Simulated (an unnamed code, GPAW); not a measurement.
# Cost against accuracy in the optics of BaAg2AsP (model structure), part 2 of 2

Aim: to see which settings the spectrum of BaAg2AsP (model structure) depends on, and what each costs. The structure is a model built here, which may or may not match a known phase. It was built so: 1 of the 2 As atoms of the cell replaced by P in the I4/mmm structure of BaAg2As2. The cell is first relaxed with the unnamed code.

GPAW 26.7.0; DFT, revPBE, plane-wave PAW (GPAW data sets), scalar-relativistic, RPA, optical limit.

So far. Step 3 (Ground state): There are states at the Fermi level within the smearing, so the occupations stay smeared and the carriers get a Drude term. Step 6 (Fewer bands): The most distinct maxima of the Im ε (base run) lie at 0.65, 1.73, 2.74, 3.94 and 4.38 eV, the highest at 2.74 eV. 

### 8. Broadening, 0.02 eV

Only the lines' width or shape changes, not the transitions.

df.py reads:

```python
from gpaw.response.df import DielectricFunction

df = DielectricFunction('full.gpw', frequencies={'type': 'nonlinear', 'domega0': 0.03, 'omega2': 8},
                        ecut=50,
                        eta=0.02,
                        nbands=56,
                        rate=0.1,
                        txt='df.txt')
for direction in ['x']:
    df.get_dielectric_function(xc='RPA', direction=direction, filename=f'df_{direction}.csv')
```

The run is started by

```sh
$ OMP_NUM_THREADS=1 python df.py
```

Numbers of over 12 decimals in the logs are rounded to 6 here.

The log of the run:

```text
Using integrator: PointIntegrator
NonLinearFrequencyDescriptor(from 0.000 to 74.322 eV, 512 points)
Nonperiodic BCs:  [False False False]
Using integrator: PointIntegrator
NonLinearFrequencyDescriptor(from 0.000 to 74.322 eV, 512 points)
Nonperiodic BCs:  [False False False]
Using integrator: PointIntegrator

Calculating chi0 body with:
    Ground state adapter containing:
    Number of spins: 1
    Number of kpoints: 1000
    Number of irreducible kpoints: 102
    Number of completely occupied states: 25
    Number of partially occupied states: 29

[...]
Integral kind: spectral function wings

Calculating drude chi0 with:
    Number of frequency points:512
    Plasma frequency decay rate: 0.1 eV

    Ground state adapter containing:
    Number of spins: 1
    Number of kpoints: 1000
    Number of irreducible kpoints: 102
    Number of completely occupied states: 25
    Number of partially occupied states: 29

Symmetries of q_c:
    Direct symmetries (Uq -> q): 8
    Indirect symmetries (TUq -> q): 8
In total 16 allowed symmetries.

102 groups of equivalent kpoints. 89.8% reduction.

Integral kind: intraband
Plasma frequency:
[[1.55-0.j 0.  -0.j 0.  +0.j]
 [0.  -0.j 1.55-0.j 0.  -0.j]
 [0.  +0.j 0.  -0.j 3.4 +0.j]]
```

The Im ε has structure finer than the step of the table below, so its rows give means over 0.5 eV, whole bins alone (the curve runs from 0.305 to 16.3 eV). Peaks (eV: height): base run 0.65: 12.1, 1.73: 11.8, 2.74: 12.9, 3.94: 10.9, 4.38: 10.9; broadening, 0.02 eV 0.43: 24.0, 0.65: 15.2, 1.73: 14.8, 2.74: 15.8, 2.94: 12.0, 3.94: 12.8, 4.33: 12.1.

The runs together. Table of Im ε by photon energy; means over each step:

| photon energy (eV) | base run | broadening, 0.02 eV |
| --- | --- | --- |
| 1.0 | 5.59 | 5.32 |
| 1.5 | 7.22 | 7.20 |
| 2.0 | 7.98 | 7.99 |
| 2.5 | 9.00 | 9.22 |
| 3.0 | 10.2 | 10.3 |
| 3.5 | 8.98 | 8.98 |
| 4.0 | 8.87 | 8.86 |
| 4.5 | 9.52 | 9.71 |
| 5.0 | 7.97 | 8.10 |
| 5.5 | 6.12 | 6.12 |
| 6.0 | 5.05 | 5.02 |
| 6.5 | 4.88 | 4.92 |
| 7.0 | 4.31 | 4.31 |
| 7.5 | 3.92 | 3.92 |
| 8.0 | 3.47 | 3.49 |
| 8.5 | 2.80 | 2.80 |
| 9.0 | 2.35 | 2.34 |
| 9.5 | 2.08 | 2.08 |
| 10.0 | 1.60 | 1.57 |
| 10.5 | 1.50 | 1.50 |
| 11.0 | 1.17 | 1.16 |
| 11.5 | 0.939 | 0.923 |
| 12.0 | 0.871 | 0.860 |
| 12.5 | 0.817 | 0.804 |
| 13.0 | 0.795 | 0.787 |
| 13.5 | 0.801 | 0.794 |
| 14.0 | 0.870 | 0.872 |
| 14.5 | 0.820 | 0.813 |
| 15.0 | 0.867 | 0.864 |
| 15.5 | 0.916 | 0.918 |
| 16.0 | 0.912 | 0.916 |

### 9. Coarser mesh, 6×6×6

A change of the response mesh tests the sum over the zone.

This step: DFT, revPBE, plane-wave PAW (GPAW data sets), scalar-relativistic, bands at fixed density (GPAW 26.7.0).

nscf.py reads:

```python
from ase.dft.bandgap import bandgap
from gpaw import GPAW, FermiDirac

calc = GPAW('gs.gpw').fixed_density(kpts={'size': (6, 6, 6), 'gamma': True}, nbands=62, convergence={'bands': 56},
                                    occupations=FermiDirac(0.05), txt='nscf.txt')
print('gap (eV)', bandgap(calc, output=None)[0])
print('direct gap (eV)', bandgap(calc, direct=True, output=None)[0])
calc.write('full.gpw', mode='all')
```

The run is started by

```sh
$ OMP_NUM_THREADS=1 python nscf.py
```

The log of the run:

```text
Diagonalizing LCAO Hamiltonian
Converting LCAO to pw mode
convergence criteria:
- Maximum integral of absolute [eigenst]ate change: 4e-08 eV^2 / valence electron
maximum number of iterations: 150

SCF iterations
|iter     |      energy | eigst |  dens |
|iter:   1||             | +2.83 |       |
|iter:   2||             | +1.61 |       |
|iter:   3||             | +0.47 |       |
[...]
|iter:  11||             | -6.32 |       |
|iter:  12||             | -7.01 |       |
|iter:  13||             | -7.61c|       |
SCF steps: 13
  __  _  _
 | _ |_)|_||  |
 |__||  | ||/\| - 26.7.0

Versions:
  Python: 3.12.14
  ASE:    3.29.0
  Numpy:  2.5.5
  Scipy:  1.18.1
  Libxc:  7.0.0

Input parameters:
  mode=PW(ecut=400.0),
  convergence={'bands': 56},
  gpts=array([30, 30, 30]),
  kpts=MonkhorstPack(size=(6, 6, 6), gamma=True),
  maxiter=150,
  nbands=62,
  occupations=Occupations(name='fermi-dirac', width=0.05, fixmagmom=False),
  parallel={},
  xc=XC(name='revPBE')

--- standard output ---
gap (eV) 0.0
direct gap (eV) 0.0
```

### 10. Dielectric function on the coarser mesh, 6×6×6

The spectrum is a sum over the zone, so the mesh is the first thing to converge.

This step: DFT, revPBE, plane-wave PAW (GPAW data sets), scalar-relativistic, RPA, optical limit (GPAW 26.7.0).

Changes to df.py since step 8:

```diff
@@ -4,3 +4,3 @@
                         ecut=50,
-                        eta=0.02,
+                        eta=0.05,
                         nbands=56,
```

The run is started by

```sh
$ OMP_NUM_THREADS=1 python df.py
```

The log of the run:

```text
Using integrator: PointIntegrator
NonLinearFrequencyDescriptor(from 0.000 to 74.322 eV, 512 points)
Nonperiodic BCs:  [False False False]
Using integrator: PointIntegrator
NonLinearFrequencyDescriptor(from 0.000 to 74.322 eV, 512 points)
Nonperiodic BCs:  [False False False]
Using integrator: PointIntegrator

Calculating chi0 body with:
    Ground state adapter containing:
    Number of spins: 1
    Number of kpoints: 216
    Number of irreducible kpoints: 30
    Number of completely occupied states: 25
    Number of partially occupied states: 29

[...]
Integral kind: spectral function wings

Calculating drude chi0 with:
    Number of frequency points:512
    Plasma frequency decay rate: 0.1 eV

    Ground state adapter containing:
    Number of spins: 1
    Number of kpoints: 216
    Number of irreducible kpoints: 30
    Number of completely occupied states: 25
    Number of partially occupied states: 29

Symmetries of q_c:
    Direct symmetries (Uq -> q): 8
    Indirect symmetries (TUq -> q): 8
In total 16 allowed symmetries.

30 groups of equivalent kpoints. 86.111111% reduction.

Integral kind: intraband
Plasma frequency:
[[0.91+0.j 0.  +0.j 0.  +0.j]
 [0.  +0.j 0.91+0.j 0.  -0.j]
 [0.  +0.j 0.  -0.j 4.12+0.j]]
```

The sum runs over mesh points 0.32 Å⁻¹ apart with no interpolation, so peaks are partly noise of the mesh, and the Drude plasma energy, a sum over the Fermi surface, isn't converged.

The Im ε has structure finer than the step of the table below, so its rows give means over 0.5 eV, whole bins alone (the curve runs from 0.305 to 16.3 eV). Peaks (eV: height): base run 0.65: 12.1, 1.73: 11.8, 2.74: 12.9, 3.94: 10.9, 4.38: 10.9; dielectric function on the coarser mesh, 6×6×6 1.18: 11.1, 1.80: 20.8, 2.36: 9.82, 2.86: 11.4, 3.76: 14.8, 4.61: 11.7.

The runs together. The Im ε by photon energy; means over each step:

| photon energy (eV) | base run | dielectric function on the coarser mesh, 6×6×6 |
| --- | --- | --- |
| 1.0 | 5.59 | 8.85 |
| 1.5 | 7.22 | 7.62 |
| 2.0 | 7.98 | 11.5 |
| 2.5 | 9.00 | 8.29 |
| 3.0 | 10.2 | 9.40 |
| 3.5 | 8.98 | 8.88 |
| 4.0 | 8.87 | 9.24 |
| 4.5 | 9.52 | 9.79 |
| 5.0 | 7.97 | 7.24 |
| 5.5 | 6.12 | 6.27 |
| 6.0 | 5.05 | 4.96 |
| 6.5 | 4.88 | 5.20 |
| 7.0 | 4.31 | 4.32 |
| 7.5 | 3.92 | 3.72 |
| 8.0 | 3.47 | 3.39 |
| 8.5 | 2.80 | 2.86 |
| 9.0 | 2.35 | 2.41 |
| 9.5 | 2.08 | 2.01 |
| 10.0 | 1.60 | 1.61 |
| 10.5 | 1.50 | 1.55 |
| 11.0 | 1.17 | 1.09 |
| 11.5 | 0.939 | 0.969 |
| 12.0 | 0.871 | 0.899 |
| 12.5 | 0.817 | 0.811 |
| 13.0 | 0.795 | 0.759 |
| 13.5 | 0.801 | 0.813 |
| 14.0 | 0.870 | 0.857 |
| 14.5 | 0.820 | 0.845 |
| 15.0 | 0.867 | 0.867 |
| 15.5 | 0.916 | 0.925 |
| 16.0 | 0.912 | 0.886 |

### 11. What came out

The carriers' damping of 0.1 eV is typed, not computed; it shapes the response at the lowest energies. Spin-orbit coupling is left out although heavy atoms are present. The curves end at 16 eV, about where the summed bands run out. In this version of GPAW the matrix elements of the optical limit are incomplete, which can lower ε − 1 by up to a tenth where first-row anions or d states rule, and shift it by more in d metals. GPAW's carrier term has the form −ωp²/(ω + i·rate)², which damps like twice the rate and fails at low energy, so the curves leave the lowest energies out. In the base run the sum runs over mesh points 0.19 Å⁻¹ apart with no interpolation, so peaks are partly noise of the mesh, and the Drude plasma energy, a sum over the Fermi surface, isn't converged.

[Machine, clock and banner lines and Python warnings are left out of the logs.]

[Logs are printed without paths, hosts, clocks, repeated set-up lines and the standing remarks that a program may print on its own settings, such as how far it seeks lower states.]

[Hosts, paths, dates, database ids (printed as entryN), source tags and the programs' standing remarks are cut or masked in the printed files.]
